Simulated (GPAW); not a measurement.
Two runs on GaN (P6_3mc).

The database entry behind the starting cell differs from later determinations by our own check (about 0.3 % short, ideal inner coordinate), so it need not match the best structure at ambient conditions.

```xyz
4
Lattice="3.1800 0.0000 0.0000 -1.5900 2.7540 0.0000 0.0000 0.0000 5.1660" Properties=species:S:1:pos:R:3 pbc="T T T"
Ga    0.0000    1.8360    0.0000
Ga    1.5900    0.9180    2.5830
N     0.0000    1.8360    1.9373
N     1.5900    0.9180    4.5203
```

The cell and positions come from the Crystallography Open Database and are kept as given unless a step says otherwise.

The first (GPAW, one-shot HSE06 on PBE, PAW, 6×6×4 mesh, static) moved the gap on the mesh from 2.05 eV to 3.24 eV.

Question: What gap does the second give (GPAW, G0W0 on PBE, extrapolated in the cutoff, PAW, 6×6×4 mesh, screening to 250 eV, Godby-Needs plasmon pole)?

3.63 eV, that is +0.39 eV from the first. The hybrid holds a fixed share of exchange, while G0W0 computes the screening of this system.

These stock PAW sets were not made for GW; the filled d or f shell of Ga lies in the frozen core, which bears on start and correction.

In the G0W0, extrapolated in the cutoff run levels were corrected at 1 k point alone, so a gap called «on the mesh» is the least over those, and an edge elsewhere would be missed.

Measured cost of this study's runs, whether or not they are used above (GPAW, GaN, 4 atoms, cutoff 600 eV), all on 4 MPI ranks of Arm Neoverse V1, shared host:

| run | level | k-mesh | bands | screening cutoff | frequencies | wall time |
| --- | --- | --- | --- | --- | --- | --- |
| SCF | PBE | 9×9×6 | – | – | – | 11 s |
| states at fixed density | PBE | 6×6×4 | 416 | – | – | 35 s |
| hybrid levels | HSE06 on PBE | 6×6×4 | – | – | – | 3.9 s |
| G0W0 | PBE | 6×6×4 | – | 250 eV | plasmon pole | 19 min |

Each time is that of one step. Some steps read the files of earlier runs, which need not all be listed here.

[Paths, hosts, dates, memory and timing lines, banners, echoed tables and standing remarks are left out of the program output.]

[Logs are printed without paths, hosts, clocks, repeated set-up lines and the standing remarks that a program may print on its own settings, such as how far it seeks lower states.]

[Runs of the session that timed out or met a known fault of the program may be left out.]

[Hosts, paths, dates, database ids (printed as entryN), source tags and the programs' standing remarks are cut or masked in the printed files.]
